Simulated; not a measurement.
## Ge_Mg in MgF2 (P4_2/mnm), charge +1

One charge state (+1) of a substitutional impurity in MgF2 (P4_2/mnm), run in a cell of 72 host atoms with 1 Mg taken out and 1 Ge put in.

Main program and level: unnamed code; plane-wave PAW DFT, PBEsol; relaxation and single points of a defect supercell at fixed charge in a uniform background.

## (1) Starting point

The cell holds 72 atoms: 23 Mg, 48 F and 1 Ge. Its edges and angles: a = 9.279 Å, b = 9.279 Å, c = 9.191 Å, α = 90.0°, β = 90.0°, γ = 90.0°. It derives from MgF2 (space group P4_2/mnm). Nearest the centre at fractional (0.500, 0.500, 0.667): Ge68 at 0.00 Å, F15 at 1.99 Å, F71 at 1.99 Å, F28 at 2.00 Å, F54 at 2.00 Å, F34 at 2.00 Å, F48 at 2.00 Å, Mg62 at 3.06 Å. The cell carries charge +1.

Coordinates:

```xyz
72
Lattice="9.2787 0.0000 0.0000 0.0000 9.2787 0.0000 0.0000 0.0000 9.1909" Properties=species:S:1:pos:R:3 pbc="T T T"
Mg    2.3197    2.3197    1.5318
Mg    0.0000    0.0000    0.0000
F     3.2315    3.2315    0.0000
F     3.7276    0.9118    1.5318
F     1.4079    1.4079    0.0000
F     0.9118    3.7276    1.5318
Mg    2.3197    2.3197    4.5955
Mg    0.0000    0.0000    3.0636
F     3.2315    3.2315    3.0636
F     3.7276    0.9118    4.5955
F     1.4079    1.4079    3.0636
F     0.9118    3.7276    4.5955
Mg    2.3197    2.3197    7.6591
Mg    0.0000    0.0000    6.1273
F     3.2315    3.2315    6.1273
F     3.7276    0.9118    7.6591
F     1.4079    1.4079    6.1273
F     0.9118    3.7276    7.6591
Mg    2.3197    6.9591    1.5318
Mg    0.0000    4.6394    0.0000
F     3.2315    7.8709    0.0000
F     3.7276    5.5512    1.5318
F     1.4079    6.0472    0.0000
F     0.9118    8.3669    1.5318
Mg    2.3197    6.9591    4.5955
Mg    0.0000    4.6394    3.0636
F     3.2315    7.8709    3.0636
F     3.7276    5.5512    4.5955
F     1.4079    6.0472    3.0636
F     0.9118    8.3669    4.5955
Mg    2.3197    6.9591    7.6591
Mg    0.0000    4.6394    6.1273
F     3.2315    7.8709    6.1273
F     3.7276    5.5512    7.6591
F     1.4079    6.0472    6.1273
F     0.9118    8.3669    7.6591
Mg    6.9591    2.3197    1.5318
Mg    4.6394    0.0000    0.0000
F     7.8709    3.2315    0.0000
F     8.3669    0.9118    1.5318
F     6.0472    1.4079    0.0000
F     5.5512    3.7276    1.5318
Mg    6.9591    2.3197    4.5955
Mg    4.6394    0.0000    3.0636
F     7.8709    3.2315    3.0636
F     8.3669    0.9118    4.5955
F     6.0472    1.4079    3.0636
F     5.5512    3.7276    4.5955
Mg    6.9591    2.3197    7.6591
Mg    4.6394    0.0000    6.1273
F     7.8709    3.2315    6.1273
F     8.3669    0.9118    7.6591
F     6.0472    1.4079    6.1273
F     5.5512    3.7276    7.6591
Mg    6.9591    6.9591    1.5318
Mg    4.6394    4.6394    0.0000
F     7.8709    7.8709    0.0000
F     8.3669    5.5512    1.5318
F     6.0472    6.0472    0.0000
F     5.5512    8.3669    1.5318
Mg    6.9591    6.9591    4.5955
Mg    4.6394    4.6394    3.0636
F     7.8709    7.8709    3.0636
F     8.3669    5.5512    4.5955
F     6.0472    6.0472    3.0636
F     5.5512    8.3669    4.5955
Mg    6.9591    6.9591    7.6591
Ge    4.6394    4.6394    6.1273
F     7.8709    7.8709    6.1273
F     8.3669    5.5512    7.6591
F     6.0472    6.0472    6.1273
F     5.5512    8.3669    7.6591
```

The host's dielectric constants go in as inputs: (2.03, 2.03, 2.06) for the electrons alone, (5.73, 5.73, 4.84) with the ions, from a response run on this crystal (DFPT, PBEsol) at that run's own cell.

The cell's shortest repeat is 9.2 Å.

The run is spin-polarised, with the moment locked to 1 μB.

## (2) Relaxation, PBEsol

Random displacements of about 0.05 Å break the site symmetry at the start, so that the relaxation can reach a distorted minimum if there is one. Forces are taken at one point at (¼, ¼, ¼). The cell holds 1 electron fewer than the neutral one, with a uniform background that keeps it neutral on the whole. The electron count is odd, so at least one spin is unpaired; this run locks the moment at 1 μB.

qp1_M1.relax/input.yaml reads:

```yaml
crystal:
  lattice:
    - [4.63936861, 0.0, 0.0]
    - [0.0, 4.63936861, 0.0]
    - [0.0, 0.0, 3.06364118]
  atoms:
    - { symbol: Mg, position: [0.5, 0.5, 0.5] }
    - { symbol: Mg, position: [0.0, 0.0, 0.0] }
    - { symbol: F, position: [0.69653738, 0.69653738, 0.0] }
    - { symbol: F, position: [0.80346262, 0.19653738, 0.5] }
    - { symbol: F, position: [0.30346262, 0.30346262, 0.0] }
    - { symbol: F, position: [0.19653738, 0.80346262, 0.5] }
  supercell: [2, 2, 3]
  defects: [{ substitution: { at: 67, symbol: Ge } }]
total_charge: 1
basis:
  ecutwfc: 420
  xc_grid: 2
hamiltonian:
  xc: pbesol
  pseudopotentials: { kind: paw, paw: { folder: soft_1 }, xc_functional: pbe }
kpoints:
  mp_grid: { grid: [1, 1, 1], shift: [0.25, 0.25, 0.25] }
magnetization:
  spin_polarized: true
  initial_magnetization: 1
  spin_locking: { lock_magnetization: hard }
scf:
  occupations: { method: fixed }
  max_iter: 60
output:
  forces: true
  charged_corrections: { epsilon: [2.03, 2.03, 2.06], static_epsilon: [5.73, 5.73, 4.84] }
relax:
  f_tol: 0.02
  max_steps: 80
  random_displacement: { amplitude: 0.05, seed: 6194 }
checkpoint:
  write: "../qp1_M1.relax.run"
  compress: false
  write_wavefunctions: true
  write_every: 100000
```

Started as:

```sh
dft run input.yaml --threads 4 --pin off --max-ram 15073MiB --backend cpu --events-out ev --progress --plain --runs-dir out
```

Numbers of over 12 decimals in the logs are rounded to 6 here.

What it wrote:

```text
[... repeated set-up lines and file paths are left out, and long positions are rounded to six places ...]
Engine: dft, aarch64-unknown-linux-gnu
Pseudopotentials: kind: paw
Pseudopotential: Mg, paw, valence charge 10, recommended cutoff 420 eV (normal), soft_1/Mg.paw
Pseudopotential: F, paw, valence charge 7, recommended cutoff 420 eV (normal), soft_1/F.paw
Pseudopotential: Ge, paw, valence charge 14, recommended cutoff 420 eV (normal), soft_1/Ge.paw
Functional definition: PBEsol
  exchange = pbesol_x
  correlation = pbesol_c
Crystal: 72 atoms, lattice volume = 791.292 Å³
Basis set: ecut = 420 eV, 15483 PW (Γ), exchange–correlation on 128×128×128 points (8 copies of the dense FFT grid, shifted against one another)
Bands: 362, of which v1, the nominal top of the filled ones, is band 290 counted from 1 (289 counted from 0)
Symmetry: 1 space group operations
k-points: 1
Non-local potential: Mg, projectors of the file, l = 0: 3, l = 1: 2, l = 2: 1
Non-local potential: F, projectors of the file, l = 0: 2, l = 1: 2, l = 2: 1
Non-local potential: Ge, projectors of the file, l = 0: 2, l = 1: 2, l = 2: 3, l = 3: 1
PAW form: soft (Blöchl's): semilocal exchange-correlation on the pseudo side does not see the compensation charge
PAW frozen core: Mg, regenerated for the run's functional, and the local potential with it (the file was generated under x = pbe(κ = 0.804, μ = 0.219515), c = pbe(β = 0.066725))
PAW frozen core: F, regenerated for the run's functional, and the local potential with it (the file was generated under x = pbe(κ = 0.804, μ = 0.219515), c = pbe(β = 0.066725))
PAW frozen core: Ge, regenerated for the run's functional, and the local potential with it (the file was generated under x = pbe(κ = 0.804, μ = 0.219515), c = pbe(β = 0.066725))
PAW one-centre angular grid: Mg, 110 points (default); XC on 64 Gauss nodes
PAW one-centre angular grid: F, 110 points (default); XC on 64 Gauss nodes
PAW one-centre angular grid: Ge, 590 points (default); XC on 64 Gauss nodes
Initial density: superposition of atomic densities (chi_scale 0.1, normalization cell, long waves kept (reshape's long-wave potential 0.08 eV rms))
Starting moments: Σ|m| = 1 μB on 72 of 72 sites
Initial wavefunctions: pseudopotential atomic-orbital guess
Functional: x = pbesol(κ = 0.804, μ = 0.123457), c = pbesol(β = 0.046)
SCF iter   1: F=—  HF=-86798.432770 eV  |F-HF|=—  |Δ(HF+E_count)|=         —  Δρ=6.07e-2 (↑5.76e-2 ↓6.07e-2)  dr2=7.47e1  dr2_m=2.24e-1  M=1.000 μB ∫|m|=1.108 μB  β_m=0.30  ethr=3.10e-3  ⟨swp⟩=5.0  Hψ=2148  notcnv=0  defer=140
preconditioner: auto → Resta (q_TF=auto, 2.590 Å⁻¹)  ε∞=3.0  [insulator: Δε(μ)=2.724 eV  Ē_g=18.320 eV  n_scr=250 (ndim 8)  ℏωp=25.9 eV  f_vac=0.004  ε∞_Penn≈3.0]
spin=Collinear: Resta preconditioning applied to the charge; magnetization (m = ρ↑ − ρ↓) channel mixes plain (no charge-response kernel on spin).
SCF iter   2: F=—  HF=-86781.036675 eV  |F-HF|=—  |Δ(HF+E_count)|=    1.74e1  Δρ=3.66e-2 (↑3.43e-2 ↓3.66e-2)  dr2=3.07e1  dr2_m=1.31e-1  M=1.000 μB ∫|m|=1.124 μB  β_m=0.51  ethr=3.10e-3  ⟨swp⟩=2.5  Hψ=1320  notcnv=0  defer=133
SCF iter   3: F=—  HF=-86771.992295 eV  |F-HF|=—  |Δ(HF+E_count)|=    9.04e0  Δρ=1.02e-2 (↑9.53e-3 ↓1.02e-2)  dr2=3.64e0  dr2_m=1.31e-2  M=1.000 μB ∫|m|=1.139 μB  β_m=0.61  ethr=3.10e-3  ⟨swp⟩=3.0  Hψ=1581  notcnv=0  defer=134
SCF iter   4: F=—  HF=-86771.107449 eV  |F-HF|=—  |Δ(HF+E_count)|=   8.85e-1  Δρ=2.70e-3 (↑2.70e-3 ↓2.61e-3)  dr2=2.30e-1  dr2_m=2.27e-4  M=1.000 μB ∫|m|=1.144 μB  β_m=0.70  ethr=6.29e-4  ⟨swp⟩=2.5  Hψ=1174  notcnv=0  defer=140
SCF iter   5: F=—  HF=-86771.111924 eV  |F-HF|=—  |Δ(HF+E_count)|=   4.47e-3  Δρ=1.17e-3 (↑1.12e-3 ↓1.17e-3)  dr2=2.85e-2  dr2_m=8.47e-5  M=1.000 μB ∫|m|=1.142 μB  β_m=0.73  ethr=3.97e-5  ⟨swp⟩=3.0  Hψ=1177  notcnv=0  defer=141
SCF iter   6: F=—  HF=-86771.118836 eV  |F-HF|=—  |Δ(HF+E_count)|=   6.91e-3  Δρ=5.33e-4 (↑5.16e-4 ↓5.33e-4)  dr2=5.31e-3  dr2_m=6.27e-6  M=1.000 μB ∫|m|=1.143 μB  β_m=0.73  ethr=4.92e-6  ⟨swp⟩=2.5  Hψ=993  notcnv=0  defer=141
SCF iter   7: F=—  HF=-86771.122866 eV  |F-HF|=—  |Δ(HF+E_count)|=   4.03e-3  Δρ=9.43e-5 (↑9.43e-5 ↓9.33e-5)  dr2=1.98e-4  dr2_m=6.68e-7  M=1.000 μB ∫|m|=1.142 μB  β_m=0.86  ethr=9.17e-7  ⟨swp⟩=2.0  Hψ=1123  notcnv=0  defer=141
SCF iter   8: F=—  HF=-86771.123180 eV  |F-HF|=—  |Δ(HF+E_count)|=   3.14e-4  Δρ=7.44e-5 (↑6.60e-5 ↓7.44e-5)  dr2=8.99e-5  dr2_m=3.56e-7  M=1.000 μB ∫|m|=1.142 μB  β_m=0.73  ethr=3.42e-8  ⟨swp⟩=2.0  Hψ=1128  notcnv=0  defer=141
SCF iter   9: F=-86771.123172 eV  HF=-86771.123171 eV  |F-HF|=1.57e-6  |Δ(HF+E_count)|=   9.27e-6  Δρ=1.15e-5 (↑1.01e-5 ↓1.15e-5)  dr2=2.62e-6  dr2_m=2.10e-8  M=1.000 μB ∫|m|=1.142 μB  ethr=1.73e-9  ⟨swp⟩=3.0  Hψ=2285  notcnv=0
SCF 1 converged in 9 iterations: F = -86771.123172 eV  dr2 = 2.62e-6
  greatest PAW one-centre occupation: 1.000 electrons in one spin orbital (limit 2), on the Mg atom at site 12 (counted from 0), in its partial waves of l = 0
relax step   1: F+E_penalty+E_count = -86771.12317212 eV  Δ(F+E_penalty+E_count) = +0.000e0 eV  max|allowed force component| = 1.043e0 eV/Å  Δτ_max = 0.0000 Å  (9 SCF iters, dr2 threshold 1.00e-5 eV, accepted)
[... the SCF cycles and remarks between the steps are left out from here to the last step ...]
relax step   2: F+E_penalty+E_count = -86771.70343651 eV  Δ(F+E_penalty+E_count) = -5.803e-1 eV  max|allowed force component| = 7.284e-1 eV/Å  Δτ_max = 0.0431 Å  (5 SCF iters, dr2 threshold 6.80e-5 eV, accepted)
relax step   3: F+E_penalty+E_count = -86772.16694267 eV  Δ(F+E_penalty+E_count) = -4.635e-1 eV  max|allowed force component| = 6.290e-2 eV/Å  Δτ_max = 0.0660 Å  (6 SCF iters, dr2 threshold 3.32e-5 eV, accepted)
SCF iter   1: F=—  HF=-86772.167841 eV  |F-HF|=—  |Δ(HF+E_count)|=         —  Δρ=5.10e-4 (↑4.42e-4 ↓5.10e-4)  dr2=2.68e-3  dr2_m=7.93e-5  M=1.000 μB ∫|m|=1.140 μB  β_m=0.30  ethr=8.65e-6  ⟨swp⟩=5.0  Hψ=1446  notcnv=0  defer=141
SCF iter   2: F=—  HF=-86772.167609 eV  |F-HF|=—  |Δ(HF+E_count)|=   2.32e-4  Δρ=3.61e-4 (↑3.14e-4 ↓3.61e-4)  dr2=1.37e-3  dr2_m=4.01e-5  M=1.000 μB ∫|m|=1.140 μB  β_m=0.65  ethr=4.63e-7  ⟨swp⟩=1.0  Hψ=774  notcnv=0  defer=141
SCF iter   3: F=—  HF=-86772.167452 eV  |F-HF|=—  |Δ(HF+E_count)|=   1.57e-4  Δρ=4.06e-5 (↑3.66e-5 ↓4.06e-5)  dr2=2.68e-5  dr2_m=1.46e-7  M=1.000 μB ∫|m|=1.141 μB  β_m=0.61  ethr=2.37e-7  ⟨swp⟩=2.0  Hψ=1051  notcnv=0  defer=141
SCF iter   4: F=—  HF=-86772.169289 eV  |F-HF|=—  |Δ(HF+E_count)|=   1.84e-3  Δρ=1.45e-5 (↑1.43e-5 ↓1.45e-5)  dr2=3.08e-6  dr2_m=2.23e-8  M=1.000 μB ∫|m|=1.141 μB  β_m=0.74  ethr=4.62e-9  ⟨swp⟩=2.0  Hψ=1085  notcnv=0  defer=134
SCF iter   5: F=—  HF=-86772.169290 eV  |F-HF|=—  |Δ(HF+E_count)|=   1.36e-6  Δρ=5.31e-6 (↑5.13e-6 ↓5.31e-6)  dr2=5.79e-7  dr2_m=3.08e-9  M=1.000 μB ∫|m|=1.141 μB  β_m=0.71  ethr=5.32e-10  ⟨swp⟩=2.0  Hψ=1069  notcnv=0  defer=134
SCF iter   6: F=-86772.169290 eV  HF=-86772.169290 eV  |F-HF|=2.98e-8  |Δ(HF+E_count)|=   1.66e-8  Δρ=1.81e-6 (↑1.60e-6 ↓1.81e-6)  dr2=7.13e-8  dr2_m=2.39e-10  M=1.000 μB ∫|m|=1.141 μB  ethr=1.73e-11  ⟨swp⟩=3.0  Hψ=2353  notcnv=0
SCF 4 converged in 6 iterations: F = -86772.169290 eV  dr2 = 7.13e-8
relax step   4: F+E_penalty+E_count = -86772.16929038 eV  Δ(F+E_penalty+E_count) = -2.348e-3 eV  max|allowed force component| = 8.749e-3 eV/Å  Δτ_max = 0.0085 Å  (6 SCF iters, accepted)
NSCF: frozen V_eff on 1 k-points
the band table was solved once a step of the walk had ended and its energy, with any forces and stress, was formed, with the checks that follow a solve (2981 applications of the Hamiltonian). They found nothing against the state; [...]
SCF converged after 6 iterations
Stability checked in part: among states of this total moment the steps that led to this state did not find it unstable. No probe was made; neither looks for a lower state of another moment (fixed_total_moment; see scf.lower_state_search)
Magnetization: 1.0000 μB (290.0000 up, 289.0000 down)
Absolute magnetization: 1.0456 μB (∫|ρ↑−ρ↓|, with the PAW one-centre terms)
Spin contamination: 0.0005 ħ² per cell (⟨S²⟩ above its minimum at these occupations)
Per-site moments (μB) at R_I (Å): [(1.8982327492392165e-5, 0.820251), (4.648940696726952e-6, 0.817617), (0.000401271, 0.817287), [... 69 left out ...]
Free energy (F): -86772.169290 eV
Harris-Foulkes:  -86772.169290 eV  (|F-HF|=2.98e-8)
Internal energy: -86772.169290 eV  (E = F + TS)
E sigma→0 (E₀):  -86772.169290 eV
Fermi energy:    5.399843 (↑ 5.399843, ↓ 2.270256) eV
--- Per-component energies (eV) ---
  E_band       = -9692.277899
  E_kinetic    = 11255.978847
  E_local      = -66745.836486  (includes V_loc(G=0)·N_el)
  E_nonlocal   = 8911.048479
  E_hartree    = 23614.342104
  E_xc         = -4342.323576
  E_vxc        = -5581.833886  (∫ρ·V_xc dr)
  E_paw        = -18156.110262  (= ΣΔE_a)
  E_vpaw       = -4760.356600  (= ΣTr[D̂ρ^β])
  E_aug_tail   = 0.030704  (compensation charges beyond the density's cutoff)
  E_ewald      = -41313.608120
  E_core_change = 4.309019  (= ΣΔE_core)
  E_smearing   = -0.000000  (= −TS)
  E_closure    = 0.000000  (closes the sum)
  E_deformation_potential = 12.929532  (in the stress; not in F)
  Σ components = -86772.169290   (vs F -86772.169290, Δ=0.00e0)
--- Forces (eV/Å), atoms counted from 1 ---
  atom   1  Mg     0.00058322     0.00091465    -0.00042645
  atom   2  Mg    -0.00003410    -0.00063655     0.00083205
  [... 12 atoms left out ...]
  atom  15  F     -0.00060775    -0.00063967     0.00037518
  [... 12 atoms left out ...]
  atom  28  F     -0.00385168     0.00449183    -0.00032962
  [... 5 atoms left out ...]
  atom  34  F     -0.00452482     0.00426568     0.00062310
  atom  35  F      0.00186887    -0.00081384     0.00021521
  [... 12 atoms left out ...]
  atom  48  F      0.00378663    -0.00423394     0.00097902
  [... 5 atoms left out ...]
  atom  54  F      0.00406820    -0.00427747    -0.00122890
  [... 1 atom left out ...]
  atom  56  Mg    -0.00024382    -0.00031271    -0.00850592
  [... 5 atoms left out ...]
  atom  62  Mg     0.00027555    -0.00003037     0.00874805
  [... 5 atoms left out ...]
  atom  68  Ge    -0.00062834     0.00007461    -0.00015854
  [... 2 atoms left out ...]
  atom  71  F      0.00130575     0.00135711    -0.00004977
  [... 1 atom left out ...]
  max |Σ_I F_I| component: 9.25e-5 eV/Å
--- Charged-cell corrections in eV (Makov–Payne, q = +1.000 e, ε = [5.730, 5.730, 4.840]) ---
  F (periodic)     = -86772.169290  (uncorrected; the corrections below are reported, never added to it)
  E_corr1          = +0.406973  (monopole, q²α_M/2ε̄L, of the cell on which ε is isotropic)
  F Makov-Payne    = -86771.762318  (F + E_corr1; no measured alignment; for a localised charge, not one spread in a band: unchecked)
  no potential alignment in this run, which stands beside a crystal: run the host's input off dft write-host-input, and read the two finished runs by dft place-levels (neither reads a slab, a wire or a sheet, whose cell leaves a vacuum)
--- Band table (eV) ---
  k-point 0 ↑: bands = ["-68.3464", "-68.3446", "-68.1266", "-68.1266", [... 354 left out ...] "17.8520", "17.8945", "17.9095", "17.9918"]
  k-point 0 ↓: bands = ["-68.3462", "-68.3444", "-68.1262", "-68.1261", [... 354 left out ...] "17.8633", "17.9047", "17.9141", "18.0017"]
--- Relaxed structure (4 steps of the walk, 4 accepted, 0 SCFs on fresh bases) ---
  F+E_penalty+E_count = -86772.16929038 eV   max|allowed force component| = 8.749e-3 eV/Å
  atoms:
    - { symbol: Mg, position: [0.250296, 0.250590, 0.166985] }
    - { symbol: Mg, position: [-0.000288, 2.0706908912262275e-5, 0.002092] }
    [... 12 atoms left out ...]
    - { symbol: F, position: [0.348443, 0.348722, 0.666968] }
    [... 12 atoms left out ...]
    - { symbol: F, position: [0.401674, 0.598026, 0.500090] }
    [... 5 atoms left out ...]
    - { symbol: F, position: [0.401696, 0.598036, 0.833878] }
    - { symbol: F, position: [0.153410, 0.651035, 0.666982] }
    [... 12 atoms left out ...]
    - { symbol: F, position: [0.597788, 0.402001, 0.499953] }
    [... 5 atoms left out ...]
    - { symbol: F, position: [0.597779, 0.401991, 0.834020] }
    [... 1 atom left out ...]
    - { symbol: Mg, position: [0.499702, 0.500033, 0.006251] }
    [... 5 atoms left out ...]
    - { symbol: Mg, position: [0.499695, 0.500033, 0.327719] }
    [... 5 atoms left out ...]
    - { symbol: Ge, position: [0.499749, 0.499975, 0.666985] }
    [... 2 atoms left out ...]
    - { symbol: F, position: [0.650960, 0.651286, 0.666997] }
    [... 1 atom left out ...]
```

Run time: 2 min. Hardware: 4 threads of Arm Neoverse V1, shared host; peak memory 3.2 GiB.

The steps of the relaxation:

| step | energy less that of the first step (eV) | largest force component (eV/Å) |
| --- | --- | --- |
| 1 | 0.0000 | 1.0428 |
| 2 | -0.5803 | 0.7284 |
| 3 | -1.0438 | 0.0629 |
| 4 | -1.0461 | 0.0087 |

The atoms that moved most (Å, from the sites as typed, ahead of the random displacement, the mean shift of all atoms taken out):

| atom | dx | dy | dz | length |
| --- | --- | --- | --- | --- |
| Mg7 | -0.040 | -0.040 | -0.035 | 0.067 |
| Mg67 | 0.040 | 0.040 | 0.035 | 0.067 |
| Mg13 | -0.040 | -0.040 | 0.035 | 0.067 |
| Mg61 | 0.040 | 0.040 | -0.035 | 0.066 |
| Mg25 | -0.043 | 0.043 | -0.003 | 0.061 |
| Mg49 | 0.043 | -0.043 | 0.003 | 0.061 |
| Mg31 | -0.043 | 0.043 | 0.003 | 0.061 |
| Mg43 | 0.043 | -0.043 | -0.003 | 0.061 |

The largest force component ends at 0.0087 eV/Å, within the tolerance of 0.02 eV/Å. The energy fell by 1.05 eV, counted from the randomly displaced start.

Neighbours of Ge68 at the end:

| atom | distance (Å) |
| --- | --- |
| F71 | 1.985 |
| F15 | 1.985 |
| F34 | 2.002 |
| F28 | 2.002 |
| F48 | 2.003 |
| F54 | 2.003 |
| Mg56 | 3.118 |
| Mg62 | 3.118 |

(Part 1 of 2 ends here.)

[Logs are printed without paths, hosts, clocks, repeated set-up lines and the standing remarks that a program may print on its own settings, such as how far it seeks lower states.]

[Hosts, paths, dates, database ids (printed as entryN), source tags and the programs' standing remarks are cut or masked in the printed files.]

[A defect's name tells the site on which it was built; relaxed atoms can leave that site.]

[For some hosts the program warned that the k-mesh of the response run may be too coarse for force constants and the static dielectric constant; such warnings are not shown here.]
